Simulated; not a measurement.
# LaIn3: spectral function in the small cell's zone, part 2 of 2

How much of the parent's band structure survives the superstructure in LaIn3? Spin–orbit coupling is left out of the bands unless a step names it.

DFT, LDA+U, plane-wave PAW, default files, scalar-relativistic (the session's first sound run).

So far: The structure; Unfolding onto the small cell.

### 2. Unfolding onto the small cell (continued)

States with weight above 0.08 nearest the zero at Γ of the zone, within the window kept, -8.5 to 3.6 eV (levels that the program groups as degenerate share a row):

| E (eV) | weight, total |
| --- | --- |
| -8.49 | 0.85 |
| -0.98 | 0.13 |
| 2.12 | 0.59 |
| 2.96 | 0.15 |
| 3.31 | 0.19 |

States with weight above 0.08 nearest the zero at X of the zone, within the window kept, -8.5 to 3.6 eV (levels that the program groups as degenerate share a row):

| E (eV) | weight, total |
| --- | --- |
| -3.12 | 0.65 |
| -0.98 | 0.96 |
| 2.12 | 0.80 |
| 2.96 | 0.95 |
| 3.31 | 0.60 |
| 3.54 | 0.31 |

States with weight above 0.08 nearest the zero at U of the zone, within the window kept, -8.5 to 3.6 eV (levels that the program groups as degenerate share a row):

| E (eV) | weight, total |
| --- | --- |
| -4.13 | 0.38 |
| -1.00 | 0.69 |
| -0.98 | 0.64 |
| -0.42 | 0.37 |
| 2.34 | 0.32 |
| 2.88 | 0.42 |
| 3.31 | 0.16 |
| 3.47 | 0.33 |

States with weight above 0.08 nearest the zero at K of the zone, within the window kept, -8.5 to 3.6 eV (levels that the program groups as degenerate share a row):

| E (eV) | weight, total |
| --- | --- |
| -4.13 | 0.38 |
| -1.00 | 0.69 |
| -0.98 | 0.64 |
| -0.42 | 0.37 |
| 2.34 | 0.32 |
| 2.88 | 0.42 |
| 3.31 | 0.16 |
| 3.47 | 0.33 |

At this lattice the functional leaves a pressure of -3.6 GPa, which narrows the bands against the functional's own equilibrium. At the Fermi level the DOS is 1.73 states/eV a cell, and on the broadened curves In 5p holds 49 % of the total there.

### 3. With r²SCAN

This step: DFT, r2SCAN+U, plane-wave PAW, default files, scalar-relativistic.

The run is repeated with r²SCAN on the same cell, to see how much the levels hang on the functional.

input.yaml reads:

```yaml
crystal:
  lattice:
    - [4.77405039, 0.0, 0.0]
    - [0.0, 4.77405039, 0.0]
    - [0.0, 0.0, 4.77405039]
  atoms:
    - { symbol: La, position: [0.0, 0.0, 0.0] }
    - { symbol: In, position: [0.5, 0.5, 0.0] }
    - { symbol: In, position: [0.0, 0.5, 0.5] }
    - { symbol: In, position: [0.5, 0.0, 0.5] }
kpoints:
  mp_grid: { grid: [8, 8, 8] }
scf:
  occupations: { method: fermi_dirac, width: 0.05 }
  n_extra_bands: 10
hamiltonian:
  xc: r2scan
  pseudopotentials: { kind: paw }
  hubbard: [{ species: La, l: f, u_eff: 6 }]
output:
  forces: true
  stress: true
  eigenstates:
    kpoints:
      - [0.0, 0.0, 0.0]
      - [0.0, 0.08333333, 0.0]
      - [0.0, 0.16666667, 0.0]
      - [0.0, 0.25, 0.0]
      - [0.0, 0.33333333, 0.0]
      - [0.0, 0.41666667, 0.0]
      # [... 44 more points ...]
      - [0.16666667, 0.0, 0.0]
      - [0.08333333, 0.0, 0.0]
    e_range: [-9.0, 4.0]
    unfold: { supercell_matrix: [[-1, 1, 1], [1, -1, 1], [1, 1, -1]] }
```

On the command line:

```bash
dft run input.yaml --threads 4 --pin off --max-ram 10240MiB --backend cpu --events-out ev --progress --plain --runs-dir out
```

Numbers of over 12 decimals in the logs are rounded to 6 here.

What it wrote:

```text
[...]
Crystal: 4 atoms, lattice volume = 108.808 Å³
Basis set: ecut = 500 eV, 2777 PW (Γ), exchange–correlation on 144×144×144 points (64 copies of the dense FFT grid, shifted against one another)
Bands: 35, of which v1, the nominal top of the filled ones, is band 25 counted from 1 (24 counted from 0)
Symmetry: 48 space group operations
[...]
k-points: 35 of 512
[...]
SCF iter   1: F=—  HF=-23103.258159 eV  |F-HF|=—  |Δ(HF+E_count)|=         —  Δρ=3.53e-2  dr2=3.89e0  dr2_τ=2.88e-2  ethr=3.10e-3  ⟨swp⟩=5.9  Hψ=4945  notcnv=0  defer=1
[...]
SCF iter   9: F=-23102.284341 eV  HF=-23102.284341 eV  |F-HF|=3.45e-9  |Δ(HF+E_count)|=   1.66e-7  Δρ=2.41e-6  dr2=1.37e-8  dr2_τ=4.49e-11  ethr=2.00e-10  ⟨swp⟩=12.3  Hψ=6486  notcnv=0
SCF 1 converged in 9 iterations: F = -23102.284341 eV  dr2 = 1.37e-8
[...]
NSCF: frozen V_eff on 52 k-points
SCF converged after 9 iterations
Free energy (F): -23102.284341 eV
[...]
Internal energy: -23102.272048 eV  (E = F + TS)
E sigma→0 (E₀):  -23102.278194 eV
Entropy (-TS):   -0.012293 eV (-3.073 meV/atom)
Fermi energy:    11.213487 eV
[...]
--- Stress (GPa, compression-positive) ---
        0.170684       0.000000       0.000000
        0.000000       0.170684       0.000000
        0.000000       0.000000       0.170684
  P = ⅓ Tr σ = 0.1707 GPa (1.707 kbar)
--- Band table (eV; the first three rows and the last of 35) ---
  k-point 0: bands = [... 21 lower, 8.0345, 9.9884, 9.9884, 9.9884, 13.4188, 13.4188, 13.4188, 14.3422, ... 6 higher]
  k-point 1: bands = [... 21 lower, 8.1330, 9.9543, 9.9543, 10.4246, 13.0310, 13.0310, 13.1435, 13.4332, ... 6 higher]
  k-point 2: bands = [... 21 lower, 8.4289, 9.8411, 9.8411, 11.2733, 11.8235, 12.7515, 12.7515, 13.4689, ... 6 higher]
  k-point 34: bands = [... 21 lower, 6.0163, 7.7724, 9.5930, 9.5930, 9.5930, 14.6540, 14.6540, 15.0884, ... 6 higher]
Occupation matrices written to <dir>
```

The job ended after 6.8 s (4 threads of Intel Xeon Platinum 8488C (Sapphire Rapids), shared host; peak memory 0.88 GiB).

Numbers from this step:

```
free energy             : -23102.2843 eV
energy at zero smearing : -23102.2782 eV
smearing term TS        : 0.01229 eV
Fermi energy            : 11.21 eV
pressure                : 0.1707 GPa
```

A(k,E), total over k along the path and E. Zero: Fermi level.

Ten even steps from '0' (0.00 eV⁻¹) to '9' (1.58 eV⁻¹), each cell a mean:
```
100001724422335111332334310006
100211273313341212211000423003
422445721123530032110000143127
011465120012200000010000114561
000020020012000000020000011110
000010001020000000000000020110
000012002311000000001000020210
000002112334200000001000012111
000001679930001000003111245567
000000111210000000001554648511
000000000020000000000002112300
000000210011000000000111010133
000001430001000000000010020003
000003002000000000000000200000
000002001210000000000002200000
000011000033200000000253000000
000030000000000000000311000000
000210000000100000002100000000
000200000000320000013000000000
001300000000040000030000000000
004000000000014000220000000000
151000000000002512400000000000
```
Columns: k along the path (Å⁻¹) from 0 to 5.91 (not evenly spaced); rows upwards: E (eV) from -8.7 to 3.47.

Peaks of A(k,E) at the labelled points: for each region the eleven nearest the zero at most, each over 6 % of that point's highest, and the highest may be left out; weight and spread sum the levels within three half widths or 0.3 eV, so near peaks share levels. Peaks of the spectral function:

| point | weight on | E (eV) | A (1/eV) | weight near the peak | rms spread of levels (eV) |
| --- | --- | --- | --- | --- | --- |
| Γ | total | -3.18 | 0.095 | 0.043 | 0 |
| Γ | total | -1.22 | 0.275 | 0.128 | 0 |
| Γ | total | 2.2 | 1.219 | 0.569 | 0 |
| Γ | total | 3.14 | 0.311 | 0.115 | 0 |
| X | total | -3.18 | 1.4 | 0.652 | 0 |
| X | total | -1.22 | 2.045 | 0.957 | 0 |
| X | total | 2.2 | 1.793 | 0.81 | 0 |
| X | total | 3.14 | 2.201 | 0.962 | 0 |
| U | total | -4.34 | 0.788 | 0.397 | 0.068 |
| U | total | -1.16 | 2.756 | 1.341 | 0.032 |
| U | total | -0.38 | 0.935 | 0.388 | 0 |
| U | total | 0.32 | 0.198 | 0.057 | 0 |
| U | total | 1.34 | 0.19 | 0.07 | 0 |
| U | total | 2.5 | 0.764 | 0.322 | 0 |
| U | total | 3.1 | 1.025 | 0.576 | 0.163 |
| K | total | -4.34 | 0.788 | 0.397 | 0.068 |
| K | total | -1.16 | 2.756 | 1.341 | 0.032 |
| K | total | -0.38 | 0.935 | 0.388 | 0 |
| K | total | 0.32 | 0.198 | 0.057 | 0 |
| K | total | 1.34 | 0.19 | 0.07 | 0 |
| K | total | 2.5 | 0.764 | 0.322 | 0 |
| K | total | 3.1 | 1.025 | 0.576 | 0.163 |
| L | total | -5.2 | 1.598 | 0.75 | 0 |
| L | total | -3.44 | 0.553 | 0.25 | 0 |
| L | total | -1.62 | 1.599 | 0.75 | 0 |
| L | total | 3.44 | 1.12 | 0.75 | 0.205 |
| W | total | -6.64 | 0.268 | 0.122 | 0 |
| W | total | -1.6 | 2.366 | 1.863 | 0.224 |
| W | total | -1.22 | 1.294 | 1.364 | 0.18 |
| W | total | 1.66 | 1.41 | 0.635 | 0 |
| W | total | 2.22 | 0.702 | 0.286 | 0.058 |
| W | total | 2.7 | 0.88 | 0.475 | 0.163 |

### 4. Summary of results

* least gap of the main run, on its meshes and path: under 0.05 eV or none
* weight of the stored levels near the edges (6 eV each way at most) held by levels of under half a state: 59 %, in 7.2 levels a point
* strongest listed peak within 13 eV of the zero, at 1486.7 eV: 1.1 eV binding, mostly La 5d
* strongest listed peak within 13 eV of the zero, at 21.2 eV: 1.1 eV binding, mostly La 5d

**Reading.** In LaIn3, 8 % of the unfolded weight of the stored levels near the edges (6 eV each way at most) lies in levels of weight 0.8 or more, which follow one band of the small cell, and 59 % in levels under 0.5; close or degenerate levels can share a band's weight without a visible splitting, and the cell has no clear gap on its mesh. At 21.2 eV the valence spectrum has its highest listed peak within 10.8 eV at 1.1 eV (La 5d). The shell named is the one with most of the intensity, cross sections included, not always the one with most states there. The structure comes from a computed Materials Project entry, not from a measurement. Spin–orbit coupling is left out, which matters for the heavy atoms here. The small cell is a construct: the lattice that results if the sites told apart by the superstructure are taken as alike. No such crystal need exist. Point labels of the unfolded spectra are those of the small cell's ideal zone; band tables of other cells use their own zones, and a strained cell shifts the points a little. In an ordered cell, fractional weights come from the new period, which folds the small cell's bands onto each other and mixes them.

[Logs are printed without paths, hosts, clocks, repeated set-up lines and the standing remarks that a program may print on its own settings, such as how far it seeks lower states.]

[Hosts, paths, dates, database ids (printed as entryN), source tags and the programs' standing remarks are cut or masked in the printed files.]

[Maps of the electrostatic potential energy from the program leave out the sawtooth potential of an applied field or a dipole correction, so their vacuum need not be flat; work functions include it.]
